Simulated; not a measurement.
Records of electronic-structure calculations.

```yaml
crystal:
  lattice:
    - [5.742, 0.0, 0.0]
    - [-2.871, 4.9727178685, 0.0]
    - [0.0, 0.0, 4.635]
  atoms:
    - { symbol: Ga, position: [0.6666666667, 0.3333333333, 0.75] }
    - { symbol: Ga, position: [0.3333333333, 0.6666666667, 0.25] }
    - { symbol: Ti, position: [0.6659999999, 0.833, 0.75] }
    - { symbol: Ti, position: [0.833, 0.167, 0.25] }
    - { symbol: Ti, position: [0.167, 0.3340000001, 0.75] }
    - { symbol: Ti, position: [0.3340000001, 0.167, 0.25] }
    - { symbol: Ti, position: [0.167, 0.833, 0.75] }
    - { symbol: Ti, position: [0.833, 0.6659999999, 0.25] }
kpoints:
  mp_grid: { grid: [6, 6, 8] }
  band_path:
    path:
      - [[0.0, 0.0, 0.0], [0.5, 0.0, 0.0], [0.333333, 0.333333, 0.0], [0.0, 0.0, 0.0], [0.0, 0.0, 0.5], [0.5, 0.0, 0.5], [0.333333, 0.333333, 0.5], [0.0, 0.0, 0.5]]
      - [[0.5, 0.0, 0.5], [0.5, 0.0, 0.0]]
      - [[0.333333, 0.333333, 0.5], [0.333333, 0.333333, 0.0]]
    npoints: 5
scf:
  occupations: { method: fermi_dirac, width: 0.05 }
  n_extra_bands: 11
hamiltonian:
  xc: lda
  pseudopotentials: { kind: paw }
output:
  forces: true
  stress: true
  dos:
    projected: true
    de: 0.05
    e_range: [-30, 12]
    nscf_kmesh: { grid: [12, 12, 10] }
  fatbands: true
  eigenstates:
    kpoints:
      - [0.0, 0.0, 0.0]
      - [0.08333333, 0.0, 0.0]
      - [0.16666667, 0.0, 0.0]
      - [0.25, 0.0, 0.0]
      - [0.33333333, 0.0, 0.0]
      - [0.41666667, 0.0, 0.0]
      # [... 46 more points ...]
      - [-0.27777833, -0.444445, 0.5]
      - [-0.333334, -0.333334, 0.5]
    e_range: [-9.0, 4.0]
    unfold: { supercell_matrix: [[2, 0, 0], [0, 2, 0], [0, 0, 1]] }
# title: Ti3Ga: spectral function in the small cell's zone
# method: DFT, LDA, plane-wave PAW, default files, scalar-relativistic
# program: unnamed code
# settings: cutoff 420 eV, 6×6×8 k-mesh, Fermi-Dirac occupations, smearing width 0.05 eV, photon energies (21.2, 60, 1253.6, 1486.7, 9251.7) eV, gaussian fwhm 0.35 eV, lorentzian fwhm at zero 0.1 eV, lorentzian slope 0.08 eV per eV, sample temperature 300 K, light unpolarised, analyser angle 54.7 deg from the beam (unpolarised) or the polarisation (linear), emission gaussian fwhm 0.5 eV, DOS k mesh 12×12×10, DOS method tetrahedron, spectral half width 0.08 eV, supercell matrix ([2, 0, 0], [0, 2, 0], [0, 0, 1]), primitive lattice ([2.871, 0.0, 0.0], [-1.4355, 2.486359, 0.0], [0.0, 0.0, 4.635]) Å, paw
# cost: 1 run, 17 s in all on 4 threads of AMD EPYC 9R14 (Zen 4), shared host (the runs of this entry)
# notes: At 1486.7 eV the valence spectrum has its highest listed peaks within 13 eV at 0.4 eV (Ti 3d), 1.6 eV (mixed, Ti 3d leading) and 6.4 eV (Ga 4s), and the deeper Ga 3d line at 14.2 eV is higher still (without the spin–orbit splitting that a measurement shows).
# least gap of the main run, on its meshes and path: under 0.05 eV or none
# weight of the stored levels near the edges (6 eV each way at most) held by levels of under half a state: 57 %, in 12.4 levels a point
# strongest listed peak within 13 eV of the zero, at 1486.7 eV: 0.4 eV binding, mostly Ti 3d
# strongest listed peak within 13 eV of the zero, at 21.2 eV: 0.3 eV binding, mostly Ti 3d
# Ti 3d centre of the filled part: -1.32 eV (3.0 states an atom)
```

[Logs are printed without paths, hosts, clocks, repeated set-up lines and the standing remarks that a program may print on its own settings, such as how far it seeks lower states.]

[Hosts, paths, dates, database ids (printed as entryN), source tags and the programs' standing remarks are cut or masked in the printed files.]

[Maps of the electrostatic potential energy from the program leave out the sawtooth potential of an applied field or a dipole correction, so their vacuum need not be flat; work functions include it.]
